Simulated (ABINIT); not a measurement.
# WS2 (Tungstenite): G0W0 with and without spin-orbit coupling

Aim: spinor G0W0 for WS2 (Tungstenite) beside the scalar-relativistic result.

Calculated with ABINIT 10.8.3; PBE and many-body steps on it, plane waves.

### Step 1. Starting point

Symmetry: P6_3/mmc, No. 194, hexagonal system. Conventional cell: a = 3.153 Å, b = 3.153 Å, c = 12.323 Å, α = 90.00°, β = 90.00°, γ = 120.00°. Nearest to W lie 6 S at 2.40 Å. Nearest to S lie 3 W at 2.40 Å. Farther neighbours and most contacts between anions are not listed.

Structure file:

```cif
data_structure
_symmetry_space_group_name_H-M 'P6_3/mmc'
_symmetry_Int_Tables_number 194
_cell_length_a 3.1532
_cell_length_b 3.1532
_cell_length_c 12.3230
_cell_angle_alpha 90.000
_cell_angle_beta 90.000
_cell_angle_gamma 120.000
_cell_volume 106.11
loop_
_atom_site_label
_atom_site_type_symbol
_atom_site_symmetry_multiplicity
_atom_site_Wyckoff_symbol
_atom_site_fract_x
_atom_site_fract_y
_atom_site_fract_z
_atom_site_occupancy
W1 W 2 c 0.33333 0.66667 0.25000 1
S1 S 4 f 0.33333 0.66667 0.62250 1
```

The cell and positions come from the Crystallography Open Database and are kept as given unless a step says otherwise. Spin-orbit coupling is left out unless a step names it.

### Step 2. Empty states on the mesh, 3×3×1 mesh, 133 bands

This step: ABINIT 10.8.3; DFT, PBE, plane waves, norm-conserving pseudopotentials.

The sums over transitions need many empty states on a uniform mesh; this step solves for them.

run.abi

```
acell 3*1.0 Angstrom
rprim 
  3.153199999992 0.000000000002 0.000000000000
  -1.576599999998 2.730751303206 0.000000000000
  0.000000000000 0.000000000000 12.323000000000
ntypat 2
znucl 74 16
natom 6
typat 1 1 2 2 2 2
xred 
  0.333333333333 0.666666666667 0.250000000000
  0.666666666667 0.333333333333 0.750000000000
  0.333333333333 0.666666666667 0.622500000000
  0.666666666667 0.333333333333 0.122500000000
  0.333333333333 0.666666666667 0.877500000000
  0.666666666667 0.333333333333 0.377500000000
pp_dirpath "pseudos"
pseudos "W.upf, S.upf"
ecut 31
ngkpt 3 3 1
nshiftk 1
shiftk 0 0 0
kptopt 1
chksymbreak 0
iscf -2
irdden 1
istwfk *1
nband 133
nbdbuf 12
tolwfr 1e-09
nstep 60
prtvol 0
indata_prefix "in"
outdata_prefix "out"
tmpdata_prefix "tmp"
```

Launch:

```console
> OMP_NUM_THREADS=1 mpirun -n 8 abinit run.abi > log
```

Numbers of over 12 decimals in the logs are rounded to 6 here.

The program printed:

```text
.Version 10.8.3 of ABINIT. v10.8.2 released Aug 2026.

 Symmetries : space group P6_3/m m c (#194); Bravais hP (primitive hexag.)
[... echo of the input left out ...]
== DATASET  1 ==================================================================
-   mpi_nproc: 8, omp_nthreads: 1 (-1 if OMP is not activated)
-    --> not optimal distribution: autoparal keyword recommended in input file <--

--- !DatasetInfo
iteration_state: {dtset: 1, }
dimensions: {natom: 6, nkpt: 3, mband: 133, nsppol: 1, nspinor: 1, nspden: 1, mpw: 5917, }
cutoff_energies: {ecut:  31.0, pawecutdg:  -1.0, }
[...]
1.89578    1.89578    1.89979    1.89979    1.92507    1.94767    1.97700    1.97700
   2.00478    2.00478    2.00652    2.02088    2.03172    2.03172    2.04695    2.04695
   2.05380    2.05380    2.06096    2.07061    2.10093
 prteigrs : prtvol=0 or 1, do not print more k-points.

== END DATASET(S) ==============================================================
================================================================================

 -outvars: echo values of variables after computation  --------
            nband         133
             nkpt           3
          spgroup         194
 [... the other variables as echoed above ...]

 Calculation completed.
```

Elapsed: 32 s, on 8 MPI ranks of Arm Neoverse V1, shared host; peak memory 0.57 GiB.

This step gave:

| Item | Value |
| --- | --- |
| gap | 1.305 eV |
| k of the valence top | 0, 0, 0 |
| k of the conduction bottom | 0.3333, 0.3333, 0 |
| least direct gap | 1.837 eV |
| k points computed | 3 |
| lowest point of the top converged band, above the valence top | 42.61 eV |

On this mesh the gap is 1.305 eV.

The density comes from a self-consistent run that is not shown.

### Step 3. Screening, 3×3×1 mesh, 121 bands, screening to 119.7 eV

The RPA dielectric matrix is built and inverted for each q.

This step: RPA screening on PBE, plane waves, norm-conserving pseudopotentials.

Changes to run.abi since step 2:

```diff
@@ -24,10 +24,11 @@
 chksymbreak 0
-iscf -2
-irdden 1
 istwfk *1
-nband 133
-nbdbuf 12
-tolwfr 1e-09
-nstep 60
-prtvol 0
+occopt 1
+irdwfk 1
+optdriver 3
+nband 121
+ecuteps 4.4
+inclvkb 0
+awtr 1
+symchi 1
 indata_prefix "in"
```

The program printed:

```text
.Version 10.8.3 of ABINIT. v10.8.2 released Aug 2026.

 Symmetries : space group P6_3/m m c (#194); Bravais hP (primitive hexag.)
[... echo of the input left out ...]
== DATASET  1 ==================================================================
-   mpi_nproc: 8, omp_nthreads: 1 (-1 if OMP is not activated)

--- !DatasetInfo
iteration_state: {dtset: 1, }
dimensions: {natom: 6, nkpt: 3, mband: 121, nsppol: 1, nspinor: 1, nspden: 1, mpw: 5917, }
cutoff_energies: {ecut:  31.0, pawecutdg:  -1.0, }
electrons: {nelect:   5.20000000E+01, charge:   0.00000000E+00, occopt:   1.00000000E+00, tsmear:   1.00000000E-02, }

 SCREENING: Calculation of the susceptibility and dielectric matrices

 Based on a program developped by R.W. Godby, V. Olevano, G. Onida, and L. Reining.
 Incorporated in ABINIT by V. Olevano, G.-M. Rignanese, and M. Torrent.
.Using double precision arithmetic ; gwpc =  8

[... cell and pseudopotentials left out ...]
--------------------------------------------------------------------------------

 ==== K-mesh for the wavefunctions ====
 Number of points in the irreducible wedge :     3
[... list of points left out ...]
 Together with 24 symmetry operations and time-reversal symmetry
 yields     9 points in the full Brillouin Zone.

 ==== Q-mesh for the screening function ====
 Number of points in the irreducible wedge :     3
[... list of points left out ...]
 Together with 24 symmetry operations and time-reversal symmetry
 yields     9 points in the full Brillouin Zone.

 setmesh: FFT mesh size selected  =    20x   20x   90
          total number of points  =        36000

 vcoul_init : cutoff-mode = AUXILIARY_FUNCTION
 q-points for optical limit:   1
     1)      0.000010    0.000020    0.000030

- screening: taking advantage of time-reversal symmetry
- Maximum band index for partially occupied states nbvw = 26
- Remaining bands to be divided among processors   nbcw = 95
- Number of bands treated by each node ~11

 Number of electrons calculated from density =   52.0000; Expected =   52.0000
 average of density, n =  0.072620
 r_s =    1.4869
 omega_plasma =   25.9946 [eV]

 calculating chi0 at frequencies [eV] :
  1    0.000000E+00    0.000000E+00
  2    0.000000E+00    2.599465E+01

--------------------------------------------------------------------------------
  q-point number  1        q = ( 0.000000, 0.000000, 0.000000) [r.l.u.]
--------------------------------------------------------------------------------
[... chi0 elements left out ...]
 For q-point:  0.000010 0.000020 0.000030
  dielectric constant =  18.1040
  dielectric constant without local fields =  20.3877

  Average fulfillment of the sum rule on Im[epsilon] for q-point    1 :     76.29  [%]
[... wings left out ...]
  q-point number  2        q = ( 0.333333, 0.000000, 0.000000) [r.l.u.]
--------------------------------------------------------------------------------
[... chi0 elements left out ...]
  Average fulfillment of the sum rule on Im[epsilon] for q-point    2 :     71.53  [%]

 [... 1 further q-points ...]
```

Wall time 7.7 s (8 MPI ranks); peak memory 1.2 GiB.

Numbers from this step:

| Quantity | Value |
| --- | --- |
| ε∞ with local fields, on this mesh, along the program's q direction | 18.10 |
| the same without local fields | 20.39 |
| plasma frequency | 25.99 eV |
| plane waves in the screening matrix | 315 |

Local fields lower ε∞ by 11 %. On a Γ-centred mesh this coarse the value itself is usually too large, while a short band sum pulls it down.

### Step 4. Scalar-relativistic

The self-energy is evaluated for the states that the input lists, and the levels follow from it, in one-shot runs by the linearised quasiparticle equation.

This step: G0W0 on PBE, plane waves, norm-conserving pseudopotentials.

Changes to run.abi since step 3:

```diff
@@ -27,8 +27,17 @@
 irdwfk 1
-optdriver 3
+optdriver 4
 nband 121
+gwcalctyp 0
+ecutsigx 31
+symsigma 1
+nkptgw 2
+kptgw 
+  0.0000000000 0.0000000000 0.0000000000
+  0.3333333333 0.3333333333 0.0000000000
+bdgw 
+  25 28
+  25 28
 ecuteps 4.4
-inclvkb 0
-awtr 1
-symchi 1
+irdscr 1
+ppmodel 1
 indata_prefix "in"
```

The program printed:

```text
.Version 10.8.3 of ABINIT. v10.8.2 released Aug 2026.

 Symmetries : space group P6_3/m m c (#194); Bravais hP (primitive hexag.)
[... echo of the input left out ...]
== DATASET  1 ==================================================================
-   mpi_nproc: 8, omp_nthreads: 1 (-1 if OMP is not activated)

--- !DatasetInfo
iteration_state: {dtset: 1, }
dimensions: {natom: 6, nkpt: 3, mband: 121, nsppol: 1, nspinor: 1, nspden: 1, mpw: 5917, }
cutoff_energies: {ecut:  31.0, pawecutdg:  -1.0, }
electrons: {nelect:   5.20000000E+01, charge:   0.00000000E+00, occopt:   1.00000000E+00, tsmear:   1.00000000E-02, }

 SIGMA: Calculation of the GW corrections

 Based on a program developped by R.W. Godby, V. Olevano, G. Onida, and L. Reining.
 Incorporated in ABINIT by V. Olevano, G.-M. Rignanese, and M. Torrent.
.Using double precision arithmetic ; gwpc =  8

[... cell and pseudopotentials left out ...]
--------------------------------------------------------------------------------

 ==== K-mesh for the wavefunctions ====
 Number of points in the irreducible wedge :     3
[... list of points left out ...]
 Together with 24 symmetry operations and time-reversal symmetry
 yields     9 points in the full Brillouin Zone.

 ==== Q-mesh for screening function ====
 Number of points in the irreducible wedge :     3
[... list of points left out ...]
 Together with 24 symmetry operations and time-reversal symmetry
 yields     9 points in the full Brillouin Zone.

 vcoul_init : cutoff-mode = AUXILIARY_FUNCTION
 q-points for optical limit:   1
     1)      0.000010    0.000020    0.000030
 setmesh: FFT mesh size selected  =    25x   25x  120
          total number of points  =        75000

 Number of electrons calculated from density =   52.0000; Expected =   52.0000
 average of density, n =  0.072620
 r_s =    1.4869
 omega_plasma =   25.9946 [eV]

 === KS Band Gaps ===
  >>>> For spin  1
   Minimum direct gap =   1.8369 [eV], located at k-point      :   0.3333  0.3333  0.0000
   Fundamental gap    =   1.3050 [eV], Top of valence bands at :   0.0000  0.0000  0.0000
                                       Bottom of conduction at :   0.3333  0.3333  0.0000
 SIGMA fundamental parameters:
 PLASMON POLE MODEL  1
 number of plane-waves for SigmaX                 5885
 number of plane-waves for SigmaC and W            315
 number of plane-waves for wavefunctions          5885
 number of bands                                   121
 number of independent spin polarizations            1
 number of spinorial components                      1
 number of k-points in IBZ                           3
 number of q-points in IBZ                           3
 number of symmetry operations                      24
 number of k-points in BZ                            9
 number of q-points in BZ                            9
 number of frequencies for dSigma/dE                 9
 frequency step for dSigma/dE [eV]                0.25
 number of omega for Sigma on real axis              0
 max omega for Sigma on real axis  [eV]           0.00
 zcut for avoiding poles [eV]                     0.10

 EPSILON^-1 parameters (SCR file):
 dimension of the eps^-1 matrix on file            315
 dimension of the eps^-1 matrix used               315
 number of plane-waves for wavefunctions          5885
 number of bands                                   121
 number of q-points in IBZ                           3
 number of frequencies                               2
 number of real frequencies                          1
 number of imag frequencies                          1

 matrix elements of self-energy operator (all in [eV])

 Perturbative Calculation

--- !SelfEnergy_ee
iteration_state: {dtset: 1, }
kpoint     : [   0.000,    0.000,    0.000, ]
spin       : 1
KS_gap     :    2.311
QP_gap     :    2.831
Delta_QP_KS:    0.521
data: !SigmaeeData |
     Band     E0 <VxcDFT>   SigX SigC(E0)      Z dSigC/dE  Sig(E)    E-E0       E
       25   8.288 -14.437 -15.680   1.522   0.792  -0.263 -14.217   0.221   8.509
       26   9.509 -15.563 -16.434   1.312   0.788  -0.268 -15.215   0.348   9.857
       27  11.820 -15.231 -10.331  -3.803   0.791  -0.264 -14.363   0.868  12.688
       28  11.820 -15.231 -10.331  -3.803   0.791  -0.264 -14.363   0.868  12.688

--- !SelfEnergy_ee
iteration_state: {dtset: 1, }
kpoint     : [   0.333,    0.333,    0.000, ]
spin       : 1
KS_gap     :    1.837
QP_gap     :    2.569
Delta_QP_KS:    0.732
data: !SigmaeeData |
     Band     E0 <VxcDFT>   SigX SigC(E0)      Z dSigC/dE  Sig(E)    E-E0       E
       25   8.770 -15.016 -16.290   1.621   0.791  -0.265 -14.742   0.275   9.044
       26   8.977 -15.446 -16.647   1.610   0.790  -0.267 -15.123   0.322   9.299
       27  10.814 -16.352 -11.240  -3.778   0.790  -0.266 -15.298   1.054  11.868
       28  10.814 -16.352 -11.240  -3.778   0.790  -0.266 -15.298   1.054  11.868

== END DATASET(S) ==============================================================
================================================================================

 -outvars: echo values of variables after computation  --------
           etotal      0.0000000000E+00
            nband         121
             nkpt           3
          spgroup         194
 [... the other variables as echoed above ...]

 Calculation completed.
```

It took 6.5 s on 8 MPI ranks; peak memory 1.1 GiB; 51 s of CPU time.

Numbers from this step:

* G0W0 gap on the points computed: 2.011 eV
* starting gap on the mesh: 1.305 eV
* k of the valence top: 0, 0, 0
* k of the conduction bottom: 0.3333, 0.3333, 0
* Z at the valence top: 0.788
* Z at the conduction bottom: 0.79
* least direct G0W0 gap on the computed points: 2.569 eV

The gap on the mesh goes from 1.31 eV to 2.01 eV, a correction of +0.71 eV.

### Step 5. Empty states on the mesh, 3×3×1 mesh, 266 bands

This step: DFT, PBE with spin-orbit coupling, plane waves, norm-conserving pseudopotentials.

Changes to run.abi since step 4:

```diff
@@ -19,2 +19,3 @@
 ecut 31
+nspinor 2
 ngkpt 3 3 1
@@ -24,20 +25,10 @@
 chksymbreak 0
+iscf -2
+irdden 1
 istwfk *1
-occopt 1
-irdwfk 1
-optdriver 4
-nband 121
-gwcalctyp 0
-ecutsigx 31
-symsigma 1
-nkptgw 2
-kptgw 
-  0.0000000000 0.0000000000 0.0000000000
-  0.3333333333 0.3333333333 0.0000000000
-bdgw 
-  25 28
-  25 28
-ecuteps 4.4
-irdscr 1
-ppmodel 1
+nband 266
+nbdbuf 24
+tolwfr 1e-09
+nstep 60
+prtvol 0
 indata_prefix "in"
```

The program printed:

```text
.Version 10.8.3 of ABINIT. v10.8.2 released Aug 2026.

 Symmetries : space group P6_3/m m c (#194); Bravais hP (primitive hexag.)
[... echo of the input left out ...]
== DATASET  1 ==================================================================
-   mpi_nproc: 8, omp_nthreads: 1 (-1 if OMP is not activated)
-    --> not optimal distribution: autoparal keyword recommended in input file <--

--- !DatasetInfo
iteration_state: {dtset: 1, }
dimensions: {natom: 6, nkpt: 3, mband: 266, nsppol: 1, nspinor: 2, nspden: 1, mpw: 5917, }
cutoff_energies: {ecut:  31.0, pawecutdg:  -1.0, }
[...]
2.02284    2.02284    2.04081    2.04081    2.04631    2.04631    2.04769    2.04769
   2.05341    2.05342    2.05567    2.05567    2.06091    2.06091    2.07054    2.07054
   2.10088    2.10089
 prteigrs : prtvol=0 or 1, do not print more k-points.

== END DATASET(S) ==============================================================
================================================================================

 -outvars: echo values of variables after computation  --------
            nband         266
             nkpt           3
          spgroup         194
 [... the other variables as echoed above ...]

 Calculation completed.
```

It took 4.6 min on 8 MPI ranks; peak memory 0.79 GiB; 37 min of CPU time.

Numbers from this step:

* gap: 1.233 eV
* k of the valence top: 0, 0, 0
* k of the conduction bottom: 0.3333, 0.3333, 0
* least direct gap: 1.649 eV
* k points computed: 3
* lowest point of the top converged band, above the valence top: 42.55 eV

On this mesh the gap is 1.233 eV.

The density comes from a self-consistent run that is not shown, made with spin-orbit coupling and fully relativistic files.

### Step 6. Screening, 3×3×1 mesh, 242 bands, screening to 119.7 eV

This step: RPA screening on PBE with spin-orbit coupling, plane waves, norm-conserving pseudopotentials.

Changes to run.abi since step 5:

```diff
@@ -25,10 +25,11 @@
 chksymbreak 0
-iscf -2
-irdden 1
 istwfk *1
-nband 266
-nbdbuf 24
-tolwfr 1e-09
-nstep 60
-prtvol 0
+occopt 1
+irdwfk 1
+optdriver 3
+nband 242
+ecuteps 4.4
+inclvkb 0
+awtr 1
+symchi 1
 indata_prefix "in"
```

The program printed:

```text
.Version 10.8.3 of ABINIT. v10.8.2 released Aug 2026.

 Symmetries : space group P6_3/m m c (#194); Bravais hP (primitive hexag.)
[... echo of the input left out ...]
== DATASET  1 ==================================================================
-   mpi_nproc: 8, omp_nthreads: 1 (-1 if OMP is not activated)

--- !DatasetInfo
iteration_state: {dtset: 1, }
dimensions: {natom: 6, nkpt: 3, mband: 242, nsppol: 1, nspinor: 2, nspden: 1, mpw: 5917, }
cutoff_energies: {ecut:  31.0, pawecutdg:  -1.0, }
electrons: {nelect:   5.20000000E+01, charge:   0.00000000E+00, occopt:   1.00000000E+00, tsmear:   1.00000000E-02, }

 SCREENING: Calculation of the susceptibility and dielectric matrices

 Based on a program developped by R.W. Godby, V. Olevano, G. Onida, and L. Reining.
 Incorporated in ABINIT by V. Olevano, G.-M. Rignanese, and M. Torrent.
.Using double precision arithmetic ; gwpc =  8

[... cell and pseudopotentials left out ...]
--------------------------------------------------------------------------------

 ==== K-mesh for the wavefunctions ====
 Number of points in the irreducible wedge :     3
[... list of points left out ...]
 Together with 24 symmetry operations and time-reversal symmetry
 yields     9 points in the full Brillouin Zone.

 ==== Q-mesh for the screening function ====
 Number of points in the irreducible wedge :     3
[... list of points left out ...]
 Together with 24 symmetry operations and time-reversal symmetry
 yields     9 points in the full Brillouin Zone.

 setmesh: FFT mesh size selected  =    20x   20x   90
          total number of points  =        36000

 vcoul_init : cutoff-mode = AUXILIARY_FUNCTION
 q-points for optical limit:   1
     1)      0.000010    0.000020    0.000030

- screening: taking advantage of time-reversal symmetry
- Maximum band index for partially occupied states nbvw = 52
- Remaining bands to be divided among processors   nbcw = 190
- Number of bands treated by each node ~23

 Number of electrons calculated from density =   52.0000; Expected =   52.0000
 average of density, n =  0.072620
 r_s =    1.4869
 omega_plasma =   25.9946 [eV]

 calculating chi0 at frequencies [eV] :
  1    0.000000E+00    0.000000E+00
  2    0.000000E+00    2.599465E+01

--------------------------------------------------------------------------------
  q-point number  1        q = ( 0.000000, 0.000000, 0.000000) [r.l.u.]
--------------------------------------------------------------------------------
[... chi0 elements left out ...]
 For q-point:  0.000010 0.000020 0.000030
  dielectric constant =  18.9811
  dielectric constant without local fields =  21.3430

  Average fulfillment of the sum rule on Im[epsilon] for q-point    1 :     76.33  [%]
[... wings left out ...]
  q-point number  2        q = ( 0.333333, 0.000000, 0.000000) [r.l.u.]
--------------------------------------------------------------------------------
[... chi0 elements left out ...]
  Average fulfillment of the sum rule on Im[epsilon] for q-point    2 :     71.59  [%]

 [... 1 further q-points ...]
```

It took 38 s on 8 MPI ranks; peak memory 2.9 GiB; 5 min of CPU time.

This step gave:

```yaml
eps_infinity_with_local_fields_on_this_mesh_along_the_program_s_q_direction: 18.98
the_same_without_local_fields: 21.34
plasma_frequency: 25.99 eV
plane_waves_in_the_screening_matrix: 315
```

(Continued in part 2 of 2.)

[Paths, hosts, dates, memory and timing lines, banners, echoed tables and standing remarks are left out of the program output.]

[Logs are printed without paths, hosts, clocks, repeated set-up lines and the standing remarks that a program may print on its own settings, such as how far it seeks lower states.]

[Runs of the session that timed out or met a known fault of the program may be left out.]

[Hosts, paths, dates, database ids (printed as entryN), source tags and the programs' standing remarks are cut or masked in the printed files.]

[G0W0 gaps are taken among the corrected bands and points alone; a level outside them can change the order at an edge.]

[Where the unnamed code stands beside ABINIT at settings called matched, ABINIT's density can come from a denser mesh and the files from another edition; pairs whose starting gaps differed by over 0.03 eV were left out, so agreement reads better than it is.]
